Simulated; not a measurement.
## Cu2O (Cuprite, Pn-3m): energy less the reference against volume, fitted and tested on a withheld row

The database entry behind the starting cell differs from later determinations by our own check (0.1 to 0.3 % short, probably kX units), so it need not match the best structure at ambient conditions.

System: Cu2O (Cuprite, Pn-3m), 2 O and 4 Cu in the cell. From the study “Phonons of Cu2O (Cuprite, Pn-3m) against volume”.

Method: DFT PBEsol, scalar-relativistic, plane waves, PAW; PAW set soft_1. Settings shared by all rows: cutoff 420 eV, 8×8×8 k-mesh. The PAW files were made for PBE; the program adapts parts of them to the functional of the run, but their partial waves stay those of PBE, an approximation that was not tested in this session. Only the zone centre was solved, so an instability at another wavevector cannot show here.

Each row is one cell with its response, relaxed at fixed volume as far as symmetry leaves anything free; energies are extrapolated to zero smearing, and E0 is that at rest; shape and atoms are relaxed in each cell where symmetry leaves them free.

Results; the value marked ? is withheld:

```
volume (Å³/atom)  energy less the reference (meV/atom)
          11.289                                     ?
           11.54                                 38.24
          11.791                                 20.66
          12.042                                  8.81
          12.293                                  2.12
          12.418                                  0.52
          12.544                                  0.00
          12.795                                  1.96
          13.046                                  7.57
          13.296                                 16.43
```

Choose a law, fit it, and give the withheld energy less the reference (volume = 11.289 Å³/atom).

**Law.** Energy against volume follows the Birch–Murnaghan form, which is a polynomial in the Eulerian strain: third order, a cubic in t = (V/12.418)^(−2/3) − 1. In symbols, E = c0 + c1 t + c2 t² + c3 t³, with energy less the reference in meV/atom.

**Fit.** Least squares on 9 rows gives c0 = 0.51854, c1 = 156.76, c2 = 11712.1 and c3 = 3743.4.

```
volume (Å³/atom)           t  computed     fit  computed − fit
           11.54      0.0501     38.24  38.240           0.000
          11.791    0.035144     20.66  20.656           0.004
          12.042    0.020709      8.81   8.821          -0.011
          12.293   0.0067675      2.12   2.117           0.003
          12.418           0      0.52   0.519           0.001
          12.544  -0.0067077      0.00  -0.007           0.007
          12.795   -0.019741      1.96   1.959           0.001
          13.046   -0.032355      7.57   7.580          -0.010
          13.296   -0.044523     16.43  16.425           0.005
```

The slope vanishes at t = -0.006714, so the minimum lies at V = 12.418 × (1 + t)^(−3/2) = 12.54 Å³/atom. There B = V d²E/dV² = (4/9)(1 + t)² (d²E/dt²) / V = 130 GPa.

**Prediction.** At volume = 11.289 Å³/atom, t = 0.065608, so the law predicts 62.274 meV/atom. The computed value is 62.32 meV/atom, 0.046 above the prediction. The row lies beyond the fitted rows, so this is an extrapolation. The miss is 7.5 times the rms residual of the fit, 0.006.

Measured cost of this study's runs, whether or not they are used above (PBEsol, Cu2O, 6 atoms, k-mesh 8×8×8, cutoff 420 eV), all on 4 threads of Arm Neoverse V1, shared host:

| run | runs | wall time |
| --- | --- | --- |
| cell relaxation | 2 | 6.2 to 20 s each |
| DFPT phonons and Raman tensors | 1 | 9.2 min |
| SCF | 9 | 2.4 to 2.7 s each |
| DFPT phonons | 9 | 2.2 to 2.5 min each |

[Logs are printed without paths, hosts, clocks, repeated set-up lines and the standing remarks that a program may print on its own settings, such as how far it seeks lower states.]

[Hosts, paths, dates, database ids (printed as entryN), source tags and the programs' standing remarks are cut or masked in the printed files.]
